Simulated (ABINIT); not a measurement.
# A GW chain in ABINIT: Li2O (Fm-3m), part 3 of 3

How does a plane-wave GW calculation on Li2O (Fm-3m) run from the first input to the gap?

ABINIT 10.8.3; LDA and many-body steps on it, plane waves. Known limits of the many-body steps: not at the basis limit.

So far. Step 4 (Empty states on the mesh, 6×6×6 mesh, 69 bands): On this mesh the gap is 4.840 eV. Step 5 (Screening, 6×6×6 mesh, 61 bands, screening to 163.3 eV): Local fields lower ε∞ by 9 %.

### Step 6. Self-energy, 6×6×6 mesh, 61 bands, screening to 163.3 eV

The self-energy is evaluated for the states that the input lists, and the levels follow from it, in one-shot runs by the linearised quasiparticle equation.

This step: G0W0 on LDA, plane waves, norm-conserving pseudopotentials.

The input, run.abi:

```
acell 3*1.0 Angstrom
rprim 
  -0.000000000000 2.305000000000 2.305000000000
  2.305000000000 0.000000000000 2.305000000000
  2.305000000000 2.305000000000 -0.000000000000
ntypat 2
znucl 3 8
natom 3
typat 1 1 2
xred 
  0.250000000000 0.250000000000 0.250000000000
  0.750000000000 0.750000000000 0.750000000000
  0.000000000000 0.000000000000 0.000000000000
pp_dirpath "pseudos"
pseudos "Li.upf, O.upf"
ecut 36
ngkpt 6 6 6
nshiftk 1
shiftk 0 0 0
kptopt 1
chksymbreak 0
istwfk *1
occopt 1
irdwfk 1
optdriver 4
nband 61
gwcalctyp 0
ecutsigx 36
symsigma 1
nkptgw 2
kptgw 
  0.0000000000 0.0000000000 0.0000000000
  0.5000000000 0.5000000000 0.0000000000
bdgw 
  4 10
  5 9
ecuteps 6
irdscr 1
ppmodel 1
indata_prefix "in"
outdata_prefix "out"
tmpdata_prefix "tmp"
```

The run is started by

```sh
> OMP_NUM_THREADS=1 mpirun -n 4 abinit run.abi > log
```

Numbers of over 12 decimals in the logs are rounded to 6 here.

What it wrote:

```text
.Version 10.8.3 of ABINIT. v10.8.2 released Aug 2026.

 Symmetries : space group Fm -3 m (#225); Bravais cF (face-center cubic)
[... echo of the input left out ...]
== DATASET  1 ==================================================================
-   mpi_nproc: 4, omp_nthreads: 1 (-1 if OMP is not activated)

--- !DatasetInfo
iteration_state: {dtset: 1, }
dimensions: {natom: 3, nkpt: 16, mband: 61, nsppol: 1, nspinor: 1, nspden: 1, mpw: 1724, }
cutoff_energies: {ecut:  36.0, pawecutdg:  -1.0, }
electrons: {nelect:   1.20000000E+01, charge:   0.00000000E+00, occopt:   1.00000000E+00, tsmear:   1.00000000E-02, }

 SIGMA: Calculation of the GW corrections

 Based on a program developped by R.W. Godby, V. Olevano, G. Onida, and L. Reining.
 Incorporated in ABINIT by V. Olevano, G.-M. Rignanese, and M. Torrent.
.Using double precision arithmetic ; gwpc =  8

[... cell and pseudopotentials left out ...]
--------------------------------------------------------------------------------

 ==== K-mesh for the wavefunctions ====
 Number of points in the irreducible wedge :    16
[... list of points left out ...]
 Together with 48 symmetry operations and time-reversal symmetry
 yields   216 points in the full Brillouin Zone.

 ==== Q-mesh for screening function ====
 Number of points in the irreducible wedge :    16
[... list of points left out ...]
 Together with 48 symmetry operations and time-reversal symmetry
 yields   216 points in the full Brillouin Zone.

 vcoul_init : cutoff-mode = AUXILIARY_FUNCTION
 q-points for optical limit:   1
     1)      0.000010    0.000020    0.000030
 setmesh: FFT mesh size selected  =    36x   36x   36
          total number of points  =        46656

 Number of electrons calculated from density =   12.0000; Expected =   12.0000
 average of density, n =  0.072601
 r_s =    1.4870
 omega_plasma =   25.9912 [eV]

 === KS Band Gaps ===
  >>>> For spin  1
   Minimum direct gap =   5.3066 [eV], located at k-point      :   0.0000  0.0000  0.0000
   Fundamental gap    =   4.8404 [eV], Top of valence bands at :   0.0000  0.0000  0.0000
                                       Bottom of conduction at :   0.5000  0.5000  0.0000
 SIGMA fundamental parameters:
 PLASMON POLE MODEL  1
 number of plane-waves for SigmaX                 1687
 number of plane-waves for SigmaC and W            113
 number of plane-waves for wavefunctions          1687
 number of bands                                    61
 number of independent spin polarizations            1
 number of spinorial components                      1
 number of k-points in IBZ                          16
 number of q-points in IBZ                          16
 number of symmetry operations                      48
 number of k-points in BZ                          216
 number of q-points in BZ                          216
 number of frequencies for dSigma/dE                 9
 frequency step for dSigma/dE [eV]                0.25
 number of omega for Sigma on real axis              0
 max omega for Sigma on real axis  [eV]           0.00
 zcut for avoiding poles [eV]                     0.10

 EPSILON^-1 parameters (SCR file):
 dimension of the eps^-1 matrix on file            113
 dimension of the eps^-1 matrix used               113
 number of plane-waves for wavefunctions          1687
 number of bands                                    61
 number of q-points in IBZ                          16
 number of frequencies                               2
 number of real frequencies                          1
 number of imag frequencies                          1

 matrix elements of self-energy operator (all in [eV])

 Perturbative Calculation

--- !SelfEnergy_ee
iteration_state: {dtset: 1, }
kpoint     : [   0.000,    0.000,    0.000, ]
spin       : 1
KS_gap     :    5.307
QP_gap     :    7.833
Delta_QP_KS:    2.526
data: !SigmaeeData |
     Band     E0 <VxcDFT>   SigX SigC(E0)      Z dSigC/dE  Sig(E)    E-E0       E
        4   0.575 -19.072 -24.738   4.004   0.787  -0.271 -20.380  -1.308  -0.732
        5   0.575 -19.072 -24.738   4.004   0.787  -0.271 -20.380  -1.308  -0.732
        6   0.575 -19.072 -24.738   4.004   0.787  -0.271 -20.380  -1.308  -0.732
        7   5.882 -10.966  -6.148  -3.379   0.846  -0.181  -9.747   1.218   7.100
        8  12.234  -9.782  -3.555  -3.995   0.857  -0.166  -7.869   1.913  14.147
        9  12.234  -9.782  -3.555  -3.995   0.857  -0.166  -7.869   1.913  14.147
       10  12.234  -9.782  -3.555  -3.995   0.857  -0.166  -7.869   1.913  14.147

--- !SelfEnergy_ee
iteration_state: {dtset: 1, }
kpoint     : [   0.500,    0.500,    0.000, ]
spin       : 1
KS_gap     :    6.272
QP_gap     :    8.967
Delta_QP_KS:    2.695
data: !SigmaeeData |
     Band     E0 <VxcDFT>   SigX SigC(E0)      Z dSigC/dE  Sig(E)    E-E0       E
        5  -0.856 -17.100 -22.935   3.949   0.785  -0.273 -18.581  -1.481  -2.338
        6  -0.856 -17.100 -22.935   3.949   0.785  -0.273 -18.581  -1.481  -2.338
        7   5.416  -8.714  -3.939  -3.361   0.859  -0.164  -7.500   1.214   6.630
        8  13.891 -12.976  -5.959  -4.464   0.810  -0.234 -10.907   2.070  15.961
        9  13.891 -12.976  -5.959  -4.464   0.810  -0.234 -10.907   2.070  15.961

== END DATASET(S) ==============================================================
================================================================================

 -outvars: echo values of variables after computation  --------
           etotal      0.0000000000E+00
            nband          61
             nkpt          16
          spgroup         225
 [... the other variables as echoed above ...]

 Calculation completed.
```

It took 5.7 s on 4 MPI ranks of Arm Neoverse V1, shared host; peak memory 0.51 GiB.

Numbers from this step:

```
G0W0 gap on the points computed              : 7.362 eV
starting gap on the mesh                     : 4.840 eV
k of the valence top                         : 0, 0, 0
k of the conduction bottom                   : 0.5, 0.5, 0
Z at the valence top                         : 0.787
Z at the conduction bottom                   : 0.859
least direct G0W0 gap on the computed points : 7.832 eV
```

The gap on the mesh goes from 4.84 eV to 7.36 eV, a correction of +2.52 eV.

Limits: finite bands, cutoff and mesh. v1 is the top filled band, c1 the lowest empty one. The levels before and after the correction (eV, zero at the valence-band top of each column):

```
           conduction bottom  valence top
Kohn-Sham               4.84         0.00
     G0W0               7.36         0.00
```

```
                       level  energy (eV)
Kohn-Sham            Γ v3-v1        0.000
Kohn-Sham               Γ c1        5.307
Kohn-Sham            Γ c2-c4       11.659
Kohn-Sham  (0.5 0.5 0) v2-v1       -1.432
Kohn-Sham     (0.5 0.5 0) c1        4.840
Kohn-Sham  (0.5 0.5 0) c2-c3       13.316
     G0W0            Γ v3-v1        0.000
     G0W0               Γ c1        7.832
     G0W0            Γ c2-c4       14.879
     G0W0  (0.5 0.5 0) v2-v1       -1.606
     G0W0     (0.5 0.5 0) c1        7.362
     G0W0  (0.5 0.5 0) c2-c3       16.693
```

### Step 7. Where the time went

Times are wall times on 4 MPI ranks of Arm Neoverse V1, shared host, good to a factor of about two.

```
                          step   time  share  memory (GiB)
                  ground state  6.9 s   10 %          0.26
bands along the symmetry lines  4.9 s    7 %          0.25
      empty states on the mesh   21 s   30 %          0.87
                     screening   32 s   46 %          0.63
                   self-energy  5.7 s    8 %          0.51
```

### Step 8. Results

| Quantity | Value |
| --- | --- |
| LDA gap | 4.84 eV, indirect |
| G0W0 gap on the mesh | 7.36 eV |
| GW settings | 6×6×6 mesh, 61 bands, screening to 163.3 eV, Godby-Needs plasmon pole |
| known limits | not at the basis limit |

**Reading.** G0W0 moves the gap on the mesh from 4.84 eV to 7.36 eV (+2.52 eV), with Z of 0.79 and 0.86 at the edges. Local fields lower the RPA ε∞ on this mesh from 3.04 to 2.78. Only 2 of the mesh's irreducible points were corrected, so a valley elsewhere could overtake. The dearest step here is «screening». Bands and cutoff are finite, so the gap is not at the basis limit. The miss can reach some tenths of an eV and take either sign; the mesh is an error of its own. In the G0W0 run levels were corrected at 2 k points alone, so a gap called «on the mesh» is the least over those, and an edge elsewhere would be missed.

[Paths, hosts, dates, memory and timing lines, banners, echoed tables and standing remarks are left out of the program output.]

[Logs are printed without paths, hosts, clocks, repeated set-up lines and the standing remarks that a program may print on its own settings, such as how far it seeks lower states.]

[Runs of the session that timed out or met a known fault of the program may be left out.]

[Hosts, paths, dates, database ids (printed as entryN), source tags and the programs' standing remarks are cut or masked in the printed files.]

[G0W0 gaps are taken among the corrected bands and points alone; a level outside them can change the order at an edge.]

[Where the unnamed code stands beside ABINIT at settings called matched, ABINIT's density can come from a denser mesh and the files from another edition; pairs whose starting gaps differed by over 0.03 eV were left out, so agreement reads better than it is.]
